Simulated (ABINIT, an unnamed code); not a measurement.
# PbBrCl (P4/nmm): bands and cutoff in G0W0 with ABINIT

Wanted: a converged G0W0 gap of PbBrCl (P4/nmm), or an estimate of the limit.

Program: ABINIT 10.8.3. Level of theory: LDA and many-body steps on it, plane waves. Results are calculated unless marked as measured.

Most raw output is cut from this account.

## Step 1: The structure

It takes space group P4/nmm (No. 129, tetragonal). The conventional cell has a = 4.703 Å, b = 4.703 Å, c = 7.902 Å, α = 90.00°, β = 90.00°, γ = 90.00°. Nearest to Pb lie 4 Cl at 2.99 Å and 5 Br at 3.18 to 3.48 Å. Br has 5 Pb at 3.18 to 3.48 Å nearest. Nearest to Cl lie 4 Pb at 2.99 Å. Farther neighbours and most contacts between anions are not listed.

Coordinates:

```cif
data_structure
_symmetry_space_group_name_H-M 'P4/nmm:1'
_symmetry_Int_Tables_number 129
_cell_length_a 4.7031
_cell_length_b 4.7031
_cell_length_c 7.9024
_cell_angle_alpha 90.000
_cell_angle_beta 90.000
_cell_angle_gamma 90.000
_cell_volume 174.79
loop_
_atom_site_label
_atom_site_type_symbol
_atom_site_symmetry_multiplicity
_atom_site_Wyckoff_symbol
_atom_site_fract_x
_atom_site_fract_y
_atom_site_fract_z
_atom_site_occupancy
Pb1 Pb 2 c 0.50000 0.00000 0.76694 1
Br1 Br 2 c 0.00000 0.50000 0.63517 1
Cl1 Cl 2 a 0.00000 0.00000 0.00000 1
```

The cell and positions are those that the Materials Project relaxed with its own functionals (PBE, PBE+U or r2SCAN), kept fixed. Spin-orbit coupling is left out unless a step names it.

## Step 2: Empty states on the mesh, 2×2×1 mesh, 362 bands

This step: ABINIT 10.8.3; DFT, LDA, plane waves, norm-conserving pseudopotentials.

The sums over transitions need many empty states on a uniform mesh; this step solves for them.

Contents of run.abi:

```
acell 3*1.0 Angstrom
rprim 
  4.703055000000 0.000000000000 0.000000000000
  0.000000000000 4.703055000000 0.000000000000
  0.000000000000 0.000000000000 7.902407000000
ntypat 3
znucl 82 35 17
natom 6
typat 1 1 2 2 3 3
xred 
  0.500000000000 0.000000000000 0.766938000000
  0.000000000000 0.500000000000 0.233062000000
  0.000000000000 0.500000000000 0.635174000000
  0.500000000000 0.000000000000 0.364826000000
  0.000000000000 0.000000000000 0.000000000000
  0.500000000000 0.500000000000 0.000000000000
pp_dirpath "pseudos"
pseudos "Pb.upf, Br.upf, Cl.upf"
ecut 34
ngkpt 2 2 1
nshiftk 1
shiftk 0 0 0
kptopt 1
chksymbreak 0
iscf -2
irdden 1
istwfk *1
nband 362
nbdbuf 32
tolwfr 1e-09
nstep 60
prtvol 0
indata_prefix "in"
outdata_prefix "out"
tmpdata_prefix "tmp"
```

On the command line:

```sh
$ OMP_NUM_THREADS=1 mpirun -n 4 abinit run.abi > log
```

Wall time 8.7 min (4 MPI ranks of Intel Xeon Platinum 8259CL at 2.50GHz (Skylake/Cascade Lake), shared host); peak memory 0.59 GiB; 35 min of CPU time.

Numbers from this step:

```
gap                                                           : 3.637 eV
k of the valence top                                          : 0.5, 0.5, 0
k of the conduction bottom                                    : 0.5, 0, 0
least direct gap                                              : 3.748 eV
k points computed                                             : 3
lowest point of the top converged band, above the valence top : 72.9450 eV
```

On this mesh the gap is 3.637 eV.

The density comes from a self-consistent run that is not shown.

## Step 3: Screening, 2×2×1 mesh, 81 bands, screening to 62.6 eV

The RPA dielectric matrix is built and inverted for each q.

This step: RPA screening on LDA, plane waves, norm-conserving pseudopotentials.

Edit run.abi of step 2 so:

```diff
@@ -24,10 +24,11 @@
 chksymbreak 0
-iscf -2
-irdden 1
 istwfk *1
-nband 362
-nbdbuf 32
-tolwfr 1e-09
-nstep 60
-prtvol 0
+occopt 1
+irdwfk 1
+optdriver 3
+nband 81
+ecuteps 2.3
+inclvkb 2
+awtr 1
+symchi 1
 indata_prefix "in"
```

Elapsed: 28 s, on 4 MPI ranks; peak memory 1.2 GiB; 1.8 min of CPU time.

This step gave:

- ε∞ with local fields, on this mesh, along the program's q direction: 5.914
- the same without local fields: 6.689
- plasma frequency: 26.94 eV
- plane waves in the screening matrix: 183

Local fields lower ε∞ by 12 %. On a Γ-centred mesh this coarse the value itself is usually too large, while a short band sum pulls it down.

## Step 4: 81 bands, 62.6 eV

The self-energy is evaluated for the states that the input lists, and the levels follow from it, in one-shot runs by the linearised quasiparticle equation.

This step: G0W0 on LDA, plane waves, norm-conserving pseudopotentials.

Edit run.abi of step 3 so:

```diff
@@ -27,8 +27,19 @@
 irdwfk 1
-optdriver 3
+optdriver 4
 nband 81
+gwcalctyp 0
+ecutsigx 34
+symsigma 1
+nkptgw 3
+kptgw 
+  0.5000000000 0.5000000000 0.0000000000
+  0.5000000000 0.0000000000 0.0000000000
+  0.0000000000 0.0000000000 0.0000000000
+bdgw 
+  45 48
+  45 48
+  44 49
 ecuteps 2.3
-inclvkb 2
-awtr 1
-symchi 1
+irdscr 1
+ppmodel 1
 indata_prefix "in"
```

Wall time 14 s (4 MPI ranks); peak memory 1.1 GiB.

This step gave:

* G0W0 gap on the points computed: 5.54 eV
* starting gap on the mesh: 3.637 eV
* k of the valence top: 0.5, 0, 0
* k of the conduction bottom: 0.5, 0, 0
* Z at the valence top: 0.786
* Z at the conduction bottom: 0.819
* least direct G0W0 gap on the computed points: 5.54 eV

The gap on the mesh goes from 3.64 eV to 5.54 eV, a correction of +1.90 eV.

## Step 5: Screening, 2×2×1 mesh, 161 bands, screening to 114.3 eV

This step: RPA screening on LDA, plane waves, norm-conserving pseudopotentials.

Edit run.abi of step 4 so:

```diff
@@ -27,19 +27,8 @@
 irdwfk 1
-optdriver 4
-nband 81
-gwcalctyp 0
-ecutsigx 34
-symsigma 1
-nkptgw 3
-kptgw 
-  0.5000000000 0.5000000000 0.0000000000
-  0.5000000000 0.0000000000 0.0000000000
-  0.0000000000 0.0000000000 0.0000000000
-bdgw 
-  45 48
-  45 48
-  44 49
-ecuteps 2.3
-irdscr 1
-ppmodel 1
+optdriver 3
+nband 161
+ecuteps 4.2
+inclvkb 2
+awtr 1
+symchi 1
 indata_prefix "in"
```

The job ended after 1.9 min (4 MPI ranks; peak memory 1.5 GiB).

This step gave:

```
ε∞ with local fields, on this mesh, along the program's q direction : 5.911
the same without local fields                                       : 6.812
plasma frequency                                                    : 26.94 eV
plane waves in the screening matrix                                 : 469
```

## Step 6: 161 bands, 114.3 eV

This step: G0W0 on LDA, plane waves, norm-conserving pseudopotentials.

Edit run.abi of step 5 so:

```diff
@@ -27,8 +27,19 @@
 irdwfk 1
-optdriver 3
+optdriver 4
 nband 161
+gwcalctyp 0
+ecutsigx 34
+symsigma 1
+nkptgw 3
+kptgw 
+  0.5000000000 0.5000000000 0.0000000000
+  0.5000000000 0.0000000000 0.0000000000
+  0.0000000000 0.0000000000 0.0000000000
+bdgw 
+  45 48
+  45 48
+  44 49
 ecuteps 4.2
-inclvkb 2
-awtr 1
-symchi 1
+irdscr 1
+ppmodel 1
 indata_prefix "in"
```

It took 44 s on 4 MPI ranks; peak memory 1.3 GiB; 2.9 min of CPU time.

Numbers from this step:

```
G0W0 gap on the points computed              : 5.417 eV
starting gap on the mesh                     : 3.637 eV
k of the valence top                         : 0.5, 0.5, 0
k of the conduction bottom                   : 0.5, 0, 0
Z at the valence top                         : 0.789
Z at the conduction bottom                   : 0.816
least direct G0W0 gap on the computed points : 5.42 eV
```

Against G0W0 in ABINIT (2×2×1 mesh, 81 bands, screening to 62.6 eV, Godby-Needs plasmon pole), the gap moves by −0.123 eV.

## Step 7: Screening, 2×2×1 mesh, 330 bands, screening to 176.9 eV

This step: RPA screening on LDA, plane waves, norm-conserving pseudopotentials.

Edit run.abi of step 6 so:

```diff
@@ -27,19 +27,8 @@
 irdwfk 1
-optdriver 4
-nband 161
-gwcalctyp 0
-ecutsigx 34
-symsigma 1
-nkptgw 3
-kptgw 
-  0.5000000000 0.5000000000 0.0000000000
-  0.5000000000 0.0000000000 0.0000000000
-  0.0000000000 0.0000000000 0.0000000000
-bdgw 
-  45 48
-  45 48
-  44 49
-ecuteps 4.2
-irdscr 1
-ppmodel 1
+optdriver 3
+nband 330
+ecuteps 6.5
+inclvkb 2
+awtr 1
+symchi 1
 indata_prefix "in"
```

The job ended after 6 min (4 MPI ranks; peak memory 2.6 GiB).

This step gave:

```
ε∞ with local fields, on this mesh, along the program's q direction : 5.915
the same without local fields                                       : 6.833
plasma frequency                                                    : 26.94 eV
plane waves in the screening matrix                                 : 937
```

## Step 8: 330 bands, 176.9 eV

This step: G0W0 on LDA, plane waves, norm-conserving pseudopotentials.

Edit run.abi of step 7 so:

```diff
@@ -27,8 +27,19 @@
 irdwfk 1
-optdriver 3
+optdriver 4
 nband 330
+gwcalctyp 0
+ecutsigx 34
+symsigma 1
+nkptgw 3
+kptgw 
+  0.5000000000 0.5000000000 0.0000000000
+  0.5000000000 0.0000000000 0.0000000000
+  0.0000000000 0.0000000000 0.0000000000
+bdgw 
+  45 48
+  45 48
+  44 49
 ecuteps 6.5
-inclvkb 2
-awtr 1
-symchi 1
+irdscr 1
+ppmodel 1
 indata_prefix "in"
```

The job ended after 3.7 min (4 MPI ranks; peak memory 2.6 GiB; 15 min of CPU time).

Numbers from this step:

```yaml
g0w0_gap_on_the_points_computed: 5.442 eV
starting_gap_on_the_mesh: 3.637 eV
k_of_the_valence_top: 0.5, 0.5, 0
k_of_the_conduction_bottom: 0.5, 0, 0
least_direct_g0w0_gap_on_the_computed_points: 5.448 eV
```

Against G0W0 in ABINIT (2×2×1 mesh, 161 bands, screening to 114.3 eV, Godby-Needs plasmon pole), the gap moves by +0.025 eV.

## Step 9: Side by side

Times are wall times on 4 MPI ranks of Intel Xeon Platinum 8259CL at 2.50GHz (Skylake/Cascade Lake), shared host, good to a factor of about two. A run's time includes the screening step that it read.

| run | mesh | bands | screening cutoff (eV) | DFT gap (eV) | gap on the mesh (eV) | direct (eV) | ε∞ used | time |
| --- | --- | --- | --- | --- | --- | --- | --- | --- |
| 81 bands, 62.6 eV | 2×2×1 | 81 | 62.6 | 3.637 | 5.540 | 5.540 | 5.91 | 42 s |
| 161 bands, 114.3 eV | 2×2×1 | 161 | 114.3 | 3.637 | 5.417 | 5.420 | 5.91 | 2.7 min |
| 330 bands, 176.9 eV | 2×2×1 | 330 | 176.9 | 3.637 | 5.442 | 5.448 | 5.91 | 9.7 min |

## Step 10: What came out

```
81 bands, 62.6 eV   : 5.540 eV
161 bands, 114.3 eV : 5.417 eV
330 bands, 176.9 eV : 5.442 eV
known limits        : not at the basis limit; no spin-orbit coupling; coarse k mesh
```

In words: From the first rung to the last the gap moves by −0.10 eV for 14 times the time. The gap turns back along the series, so no limit is drawn from it. A denser mesh or path gives a starting gap of 2.89 eV: the GW mesh misses a band edge, so its gaps are not the fundamental one. The 2×2×1 mesh is coarse for this cell, which bears on the long-range parts of exchange and screening. Where an edge is built on 6p states of lead, bismuth or thallium, scalar-relativistic gaps usually stand too wide, by a few tenths to over one eV. The many-body steps are scalar-relativistic: spin-orbit coupling is not in them.

[Paths, hosts, dates, memory and timing lines, banners, echoed tables and standing remarks are left out of the program output.]

[Logs are printed without paths, hosts, clocks, repeated set-up lines and the standing remarks that a program may print on its own settings, such as how far it seeks lower states.]

[Runs of the session that timed out or met a known fault of the program may be left out.]

[Hosts, paths, dates, database ids (printed as entryN), source tags and the programs' standing remarks are cut or masked in the printed files.]

[G0W0 gaps are taken among the corrected bands and points alone; a level outside them can change the order at an edge.]

[Where the unnamed code stands beside ABINIT at settings called matched, ABINIT's density can come from a denser mesh and the files from another edition; pairs whose starting gaps differed by over 0.03 eV were left out, so agreement reads better than it is.]
